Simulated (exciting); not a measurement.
# Na K-edge absorption of NaYS2, all-electron BSE

Aim: the Na K absorption edge of NaYS2 with the electron–hole interaction treated explicitly, and what each term of the kernel does.

Method: X-ray absorption, core-level Bethe-Salpeter equation, exchange and statically screened direct term, Tamm-Dancoff, all-electron LAPW+lo LDA, in exciting sodium.

This is a report of a sequence of runs, with most program output left out.

### Step 1. Set-up

It takes space group R-3m (No. 166, trigonal). Conventional cell: a = 3.960 Å, b = 3.960 Å, c = 19.867 Å, α = 90.00°, β = 90.00°, γ = 120.00°. Nearest to Y lie 6 S at 2.74 Å. S has 3 Y at 2.74 Å and 3 Na at 2.91 Å nearest. Na has 6 S at 2.91 Å nearest. Farther neighbours and most contacts between anions are not listed.

Coordinates:

```
Y S Na
1.0
     1.98020    1.14327    6.62233
    -1.98020    1.14327    6.62233
     0.00000   -2.28654    6.62233
Y S Na
1 2 1
Cartesian
  0.0000 0.0000 9.9335
  0.0000 0.0000 15.0473
  0.0000 0.0000 4.8197
  0.0000 0.0000 0.0000
```

Differences between curves are given as r.m.s. difference over r.m.s. height.

### Step 2. The self-consistent potential

The species files are the program's own, with muffin-tin radii set in the input.

File input.xml:

```
<input>
  <title>NaYS2</title>
  <structure speciespath="." autormt="false" epslat="1.0e-5">
    <crystal>
      <basevect>3.7420356713 2.1604653020 12.5143963036</basevect>
      <basevect>-3.7420356713 2.1604653020 12.5143963036</basevect>
      <basevect>0.0000000000 -4.3209306043 12.5143963036</basevect>
    </crystal>
    <species speciesfile="Y.xml" rmt="2.464">
      <atom coord="0.5000000000 0.5000000000 0.5000000000"/>
    </species>
    <species speciesfile="S.xml" rmt="2.300">
      <atom coord="0.7574000000 0.7574000000 0.7574000000"/>
      <atom coord="0.2426000000 0.2426000000 0.2426000000"/>
    </species>
    <species speciesfile="Na.xml" rmt="2.300">
      <atom coord="0.0000000000 0.0000000000 0.0000000000"/>
    </species>
  </structure>
  <groundstate do="fromscratch" xctype="LDA_PW" ngridk="3 3 3" rgkmax="7" gmaxvr="14" nempty="8" swidth="0.001" maxscl="100" epsengy="1e-5"/>
</input>
```

Launch:

```sh
> OMP_NUM_THREADS=1 mpirun -n 2 exciting
```

The job ended after 26 s (2 MPI ranks of AMD EPYC 9R14 (Zen 4), shared host).

The warnings file holds hints only, no warning.

The mesh shows a gap of 2.34 eV. Core levels (Dirac, from the valence top):

```tsv
atom	level	energy (eV)
Na	1s1/2	-1021.5
```

### Step 3. A richer basis for the empty states

Each species file gets more local orbitals, built from u and its energy derivative at 0.15 Ha and u at 0.9 Ha.

input.xml is that of step 2.

File SPECIES.xml, added lines:

```
<lo l="L">  <!-- L = 0, 1, 2 -->
  <wf matchingOrder="0" trialEnergy="0.1500" searchE="false"/>
  <wf matchingOrder="1" trialEnergy="0.1500" searchE="false"/>
  <wf matchingOrder="0" trialEnergy="0.9000" searchE="false"/>
</lo>
```

Launch:

```sh
> OMP_NUM_THREADS=1 mpirun -n 2 exciting
```

Elapsed: 26 s, on 2 MPI ranks.

Against the first ground state the total energy moves by -6 meV an atom and the gap by 0.00 eV.

### Step 4. Screening, kernels and BSE for Na atom 4

The absorber has 6 S at 2.91 Å (octahedral, site symmetry -3m).

Changes to input.xml since step 3:

```diff
@@ -19,3 +19,20 @@
   </structure>
-  <groundstate do="fromscratch" xctype="LDA_PW" ngridk="3 3 3" rgkmax="7" gmaxvr="14" nempty="8" swidth="0.001" maxscl="100" epsengy="1e-5"/>
+  <groundstate do="skip" xctype="LDA_PW" ngridk="3 3 3" rgkmax="7" gmaxvr="14" nempty="8" swidth="0.001" maxscl="100" epsengy="1e-5"/>
+  <xs xstype="BSE" ngridk="3 3 3" ngridq="3 3 3" vkloff="0.097 0.273 0.493" rgkmax="7" nempty="40" gqmax="3" lmaxapwwf="5" lmaxemat="2" broad="0.01654" tevout="true">
+    <energywindow intv="37.185 38.802" points="440"/>
+    <screening screentype="full" nempty="65"/>
+    <BSE xas="true" xasspecies="3" xasatom="1" xasedge="K" bsetype="singlet" nstlxas="1 36"/>
+    <qpointset>
+      <qpoint>0 0 0</qpoint>
+    </qpointset>
+    <plan>
+      <doonly task="xsgeneigvec"/>
+      <doonly task="writepmatxs"/>
+      <doonly task="scrgeneigvec"/>
+      <doonly task="scrwritepmat"/>
+      <doonly task="screen"/>
+      <doonly task="scrcoulint"/>
+      <doonly task="exccoulint"/>
+    </plan>
+  </xs>
 </input>
```

File input.xml for the last start (plan only):

```
  <plan>
    <doonly task="bse"/>
  </plan>
```

Launch:

```sh
> OMP_NUM_THREADS=1 mpirun -n 2 exciting
> OMP_NUM_THREADS=2 exciting
```

Elapsed: 16 min, on 2 MPI ranks.

Wall time by task: xsgeneigvec 5.5 s, writepmatxs 7.2 s, scrgeneigvec 4.1 s, scrwritepmat 4.1 s, screen 91 s, scrcoulint 3.9 min, exccoulint 10 min, bse 7 s.

The Na K spectrum of Na atom 4 (energy from the Kohn–Sham onset, core level to the lowest empty state found on the meshes used, 1023.74 eV; the shifted mesh sets it, since it comes nearer the band minimum than the ground-state mesh; Im ε scaled to the maximum of the singlet run; cut below the end of the band set):

```tsv
E (eV)	isotropic	ε ⊥ c	ε ∥ c
-2.5	0.02	0.02	0.02
-2.0	0.03	0.03	0.03
-1.5	0.04	0.04	0.03
-1.0	0.05	0.05	0.05
-0.5	0.07	0.08	0.06
0.0	0.12	0.13	0.09
0.5	0.20	0.22	0.15
1.0	0.35	0.39	0.26
1.5	0.64	0.67	0.58
2.0	0.94	0.82	1.17
2.5	0.97	1.00	0.92
3.0	0.77	0.82	0.66
3.5	0.64	0.64	0.63
4.0	0.60	0.58	0.63
4.5	0.56	0.55	0.58
5.0	0.55	0.52	0.61
5.5	0.58	0.53	0.66
6.0	0.48	0.46	0.51
6.5	0.45	0.43	0.49
7.0	0.45	0.43	0.50
7.5	0.42	0.42	0.41
8.0	0.39	0.41	0.36
8.5	0.36	0.37	0.33
9.0	0.34	0.36	0.30
9.5	0.35	0.38	0.27
10.0	0.35	0.37	0.30
10.5	0.36	0.37	0.34
11.0	0.35	0.37	0.32
11.5	0.32	0.33	0.31
12.0	0.29	0.28	0.31
12.5	0.27	0.27	0.28
13.0	0.26	0.28	0.23
13.5	0.29	0.32	0.22
14.0	0.27	0.29	0.24
14.5	0.26	0.26	0.27
15.0	0.27	0.25	0.32
15.5	0.31	0.28	0.38
16.0	0.30	0.25	0.40
16.5	0.29	0.24	0.38
17.0	0.23	0.20	0.30
17.5	0.21	0.17	0.29
18.0	0.21	0.18	0.26
18.5	0.24	0.24	0.24
```

Maxima (height): 2.3 eV (1.00), 5.4 eV (0.58), 10.3 eV (0.36), 13.5 eV (0.29) and 15.5 eV (0.31).

The Hamiltonian has 1944 rows. The lowest groups of eigenvalues and the brightest ones, on the scale above. Core spinors bring spin-forbidden partners, so dark means forbidden by spin or by symmetry, and the shifted mesh splits states that symmetry would keep together:

```tsv
energy (eV)	states within 10 meV	relative strength
-0.523	2	3.6e-4
-0.444	2	dark
-0.221	2	2.4e-4
-0.199	2	0.0013
-0.164	2	5.2e-4
0.047	2	0.013
0.617	2	0.12
1.536	2	0.52
1.589	2	0.27
1.711	4	0.30
2.014	4	1.00
2.256	4	0.27
2.580	4	0.62
5.278	2	0.28
```

### Step 5. Independent particles

Changes to input.xml since step 4:

```diff
@@ -23,3 +23,3 @@
     <screening screentype="full" nempty="65"/>
-    <BSE xas="true" xasspecies="3" xasatom="1" xasedge="K" bsetype="singlet" nstlxas="1 36"/>
+    <BSE xas="true" xasspecies="3" xasatom="1" xasedge="K" bsetype="IP" nstlxas="1 36"/>
     <qpointset>
@@ -28,9 +28,3 @@
     <plan>
-      <doonly task="xsgeneigvec"/>
-      <doonly task="writepmatxs"/>
-      <doonly task="scrgeneigvec"/>
-      <doonly task="scrwritepmat"/>
-      <doonly task="screen"/>
-      <doonly task="scrcoulint"/>
-      <doonly task="exccoulint"/>
+      <doonly task="bse"/>
     </plan>
```

Launch:

```sh
> OMP_NUM_THREADS=2 exciting
```

It took 3 s on 2 threads.

Maxima (height): 6.5 eV (0.43), 8.7 eV (0.48), 11.8 eV (0.48), 14.5 eV (0.42) and 17.1 eV (0.50); 1 lower ones aren't listed. The spectrum differs from the singlet run by 66 % r.m.s. The highest maximum lies at 17.1 eV (0.50), against 2.3 eV (1.00).

### Step 6. Exchange alone

Changes to input.xml since step 5:

```diff
@@ -23,3 +23,3 @@
     <screening screentype="full" nempty="65"/>
-    <BSE xas="true" xasspecies="3" xasatom="1" xasedge="K" bsetype="IP" nstlxas="1 36"/>
+    <BSE xas="true" xasspecies="3" xasatom="1" xasedge="K" bsetype="RPA" nstlxas="1 36"/>
     <qpointset>
```

Launch:

```sh
> OMP_NUM_THREADS=2 exciting
```

It took 7.5 s on 2 threads.

Maxima (height): 6.5 eV (0.43), 8.7 eV (0.48), 11.8 eV (0.48), 14.5 eV (0.42) and 17.1 eV (0.50); 1 lower ones aren't listed. The spectrum is that of the independent-particle run within 1 %.

### Step 7. Broadening

Changed against the first singlet run: half width (eV) from 0.45 to 1.35.

Changes to input.xml since step 6:

```diff
@@ -20,6 +20,6 @@
   <groundstate do="skip" xctype="LDA_PW" ngridk="3 3 3" rgkmax="7" gmaxvr="14" nempty="8" swidth="0.001" maxscl="100" epsengy="1e-5"/>
-  <xs xstype="BSE" ngridk="3 3 3" ngridq="3 3 3" vkloff="0.097 0.273 0.493" rgkmax="7" nempty="40" gqmax="3" lmaxapwwf="5" lmaxemat="2" broad="0.01654" tevout="true">
+  <xs xstype="BSE" ngridk="3 3 3" ngridq="3 3 3" vkloff="0.097 0.273 0.493" rgkmax="7" nempty="40" gqmax="3" lmaxapwwf="5" lmaxemat="2" broad="0.04961" tevout="true">
     <energywindow intv="37.185 38.802" points="440"/>
     <screening screentype="full" nempty="65"/>
-    <BSE xas="true" xasspecies="3" xasatom="1" xasedge="K" bsetype="RPA" nstlxas="1 36"/>
+    <BSE xas="true" xasspecies="3" xasatom="1" xasedge="K" bsetype="singlet" nstlxas="1 36"/>
     <qpointset>
```

Launch:

```sh
> OMP_NUM_THREADS=2 exciting
```

Wall time 7.5 s (2 threads).

The spectrum differs from the singlet run by 22 % r.m.s. The highest maximum lies at 2.6 eV (0.62), against 2.3 eV (1.00). Only the width of each line changes; the area stays. A table step wider than the lines misses their tops.

```tsv
E (eV)	first run	this run
-9.0	0.01	0.02
-8.0	0.01	0.02
-7.0	0.01	0.02
-6.0	0.01	0.03
-5.0	0.01	0.03
-4.0	0.01	0.04
-3.0	0.02	0.06
-2.0	0.03	0.08
-1.0	0.05	0.13
0.0	0.12	0.22
1.0	0.35	0.39
2.0	0.94	0.58
3.0	0.77	0.61
4.0	0.60	0.55
5.0	0.55	0.50
6.0	0.48	0.46
7.0	0.45	0.42
8.0	0.39	0.38
9.0	0.34	0.35
10.0	0.35	0.34
11.0	0.35	0.32
12.0	0.29	0.29
13.0	0.26	0.28
14.0	0.27	0.27
15.0	0.27	0.27
16.0	0.30	0.26
17.0	0.23	0.24
18.0	0.21	0.22
```

### Step 8. Another input

In this try the input is made faulty on purpose, to show what that does.

Changes to input.xml since step 7:

```diff
@@ -20,6 +20,6 @@
   <groundstate do="skip" xctype="LDA_PW" ngridk="3 3 3" rgkmax="7" gmaxvr="14" nempty="8" swidth="0.001" maxscl="100" epsengy="1e-5"/>
-  <xs xstype="BSE" ngridk="3 3 3" ngridq="3 3 3" vkloff="0.097 0.273 0.493" rgkmax="7" nempty="40" gqmax="3" lmaxapwwf="5" lmaxemat="2" broad="0.04961" tevout="true">
+  <xs xstype="BSE" ngridk="3 3 3" ngridq="3 3 3" vkloff="0.097 0.273 0.493" rgkmax="7" nempty="7" gqmax="3" lmaxapwwf="5" lmaxemat="2" broad="0.01654" tevout="true">
     <energywindow intv="37.185 38.802" points="440"/>
     <screening screentype="full" nempty="65"/>
-    <BSE xas="true" xasspecies="3" xasatom="1" xasedge="K" bsetype="singlet" nstlxas="1 36"/>
+    <BSE xas="true" xasspecies="3" xasatom="1" xasedge="K" bsetype="singlet" nstlxas="1 3"/>
     <qpointset>
@@ -28,3 +28,5 @@
     <plan>
-      <doonly task="bse"/>
+      <doonly task="writepmatxs"/>
+      <doonly task="scrcoulint"/>
+      <doonly task="exccoulint"/>
     </plan>
```

File input.xml for the last start (plan only):

```
  <plan>
    <doonly task="bse"/>
  </plan>
```

Launch:

```sh
> OMP_NUM_THREADS=1 mpirun -n 2 exciting
> OMP_NUM_THREADS=2 exciting
```

It took 99 s on 2 MPI ranks.

Wall time by task: writepmatxs 5.4 s, scrcoulint 37 s, exccoulint 52 s, bse 1.1 s.

The input has a fault: far too few conduction bands in the BSE. Against the singlet run the r.m.s. difference is 99 %. The highest maximum lies at 1.7 eV (0.03), against 2.3 eV (1.00). The first bright state moves from 0.62 to 0.07 eV. Transitions to the missing bands are absent and can't mix into the lines that are left.

```tsv
E (eV)	first run	this run
-2.0	0.03	0.00
-1.0	0.05	0.00
0.0	0.12	0.01
1.0	0.35	0.02
2.0	0.94	0.03
3.0	0.77	0.01
4.0	0.60	0.00
5.0	0.55	0.00
6.0	0.48	0.00
7.0	0.45	0.00
8.0	0.39	0.00
9.0	0.34	0.00
10.0	0.35	0.00
11.0	0.35	0.00
12.0	0.29	0.00
13.0	0.26	0.00
14.0	0.27	0.00
15.0	0.27	0.00
16.0	0.30	0.00
17.0	0.23	0.00
18.0	0.21	0.00
```

### Step 9. Coarser mesh

Changed against the first singlet run: k mesh from 3×3×3 to 2×2×2.

Changes to input.xml since step 8:

```diff
@@ -20,6 +20,6 @@
   <groundstate do="skip" xctype="LDA_PW" ngridk="3 3 3" rgkmax="7" gmaxvr="14" nempty="8" swidth="0.001" maxscl="100" epsengy="1e-5"/>
-  <xs xstype="BSE" ngridk="3 3 3" ngridq="3 3 3" vkloff="0.097 0.273 0.493" rgkmax="7" nempty="7" gqmax="3" lmaxapwwf="5" lmaxemat="2" broad="0.01654" tevout="true">
+  <xs xstype="BSE" ngridk="2 2 2" ngridq="2 2 2" vkloff="0.097 0.273 0.493" rgkmax="7" nempty="40" gqmax="3" lmaxapwwf="5" lmaxemat="2" broad="0.01654" tevout="true">
     <energywindow intv="37.185 38.802" points="440"/>
     <screening screentype="full" nempty="65"/>
-    <BSE xas="true" xasspecies="3" xasatom="1" xasedge="K" bsetype="singlet" nstlxas="1 3"/>
+    <BSE xas="true" xasspecies="3" xasatom="1" xasedge="K" bsetype="singlet" nstlxas="1 36"/>
     <qpointset>
@@ -28,3 +28,7 @@
     <plan>
+      <doonly task="xsgeneigvec"/>
       <doonly task="writepmatxs"/>
+      <doonly task="scrgeneigvec"/>
+      <doonly task="scrwritepmat"/>
+      <doonly task="screen"/>
       <doonly task="scrcoulint"/>
```

File input.xml for the last start (plan only):

```
  <plan>
    <doonly task="bse"/>
  </plan>
```

The job ended after 4 min (2 MPI ranks).

These settings are cheaper. Against the singlet run the r.m.s. difference is 9 %. The highest maximum lies at 2.5 eV (1.02), against 2.3 eV (1.00). The first bright state moves from 0.62 to 1.13 eV. The lowest bare transition of this run lies at 0.26 eV, against 0.00. A coarse mesh samples few band energies, and it inflates the long-range part of the attraction.

```tsv
E (eV)	first run	this run
-2.0	0.03	0.03
-1.0	0.05	0.05
0.0	0.12	0.10
1.0	0.35	0.32
2.0	0.94	0.80
3.0	0.77	0.85
4.0	0.60	0.54
5.0	0.55	0.58
6.0	0.48	0.52
7.0	0.45	0.48
8.0	0.39	0.38
9.0	0.34	0.34
10.0	0.35	0.33
11.0	0.35	0.35
12.0	0.29	0.29
13.0	0.26	0.27
14.0	0.27	0.30
15.0	0.27	0.28
16.0	0.30	0.32
17.0	0.23	0.25
18.0	0.21	0.20
```

### Step 10. The levels of theory side by side

```tsv
level	curve passes 0.15 (eV)	highest maximum (eV)	its height
IP	2.9	17.1	0.50
RPA	2.9	17.1	0.50
singlet	0.3	2.3	1.00
```

```tsv
E (eV)	IP	RPA	singlet
-2.0	0.01	0.01	0.03
-1.0	0.01	0.01	0.05
0.0	0.02	0.02	0.12
1.0	0.03	0.03	0.35
2.0	0.07	0.07	0.94
3.0	0.17	0.17	0.77
4.0	0.28	0.28	0.60
5.0	0.33	0.33	0.55
6.0	0.36	0.36	0.48
7.0	0.41	0.41	0.45
8.0	0.46	0.45	0.39
9.0	0.47	0.47	0.34
10.0	0.40	0.40	0.35
11.0	0.40	0.40	0.35
12.0	0.48	0.48	0.29
13.0	0.43	0.43	0.26
14.0	0.39	0.39	0.27
15.0	0.40	0.40	0.27
16.0	0.41	0.41	0.30
17.0	0.49	0.49	0.23
18.0	0.41	0.41	0.21
```

### Step 11. What came out

| Property | Result |
| --- | --- |
| absorber and edge | Na K, atom 4 |
| surroundings | 6 S at 2.91 Å (octahedral, site symmetry -3m) |
| first bright state | 0.62 eV from the Kohn–Sham onset, on this mesh |
| highest maximum | 2.3 eV |
| cost of the BSE run | 16 min on 2 MPI ranks of AMD EPYC 9R14 (Zen 4), shared host; the last task ran on as many threads |

Is a core exciton bound? No bright one: the first bright state (over 5 % of the brightest) lies at 0.62 eV from the Kohn–Sham onset; weaker or dark states reach down to -0.52 eV. Changing the half width (eV) from 0.45 to 1.35 alters the spectrum by 22 % r.m.s. Exchange alone changes the independent-particle spectrum by 0.3 % r.m.s. With 27 k points the binding energies are rough, and fine structure above the first lines is partly noise of the mesh. The kernel cutoff is low for a compact core orbital, so the effect of exchange is a lower bound. The zero comes from the shifted mesh, which comes near the band minimum without meeting it. The Kohn–Sham onset, 1024 eV, is no photon energy (tabulated edge of the element: 1070.8 eV): the scale needs a rigid shift. No quasiparticle correction widens the gap or stretches the bands. Vibrations and energy-dependent lifetimes are left out. The structure is a published determination, not relaxed.

[Logs are printed without paths, hosts, clocks, repeated set-up lines and the standing remarks that a program may print on its own settings, such as how far it seeks lower states.]

[Hosts, paths, dates, database ids (printed as entryN), source tags and the programs' standing remarks are cut or masked in the printed files.]
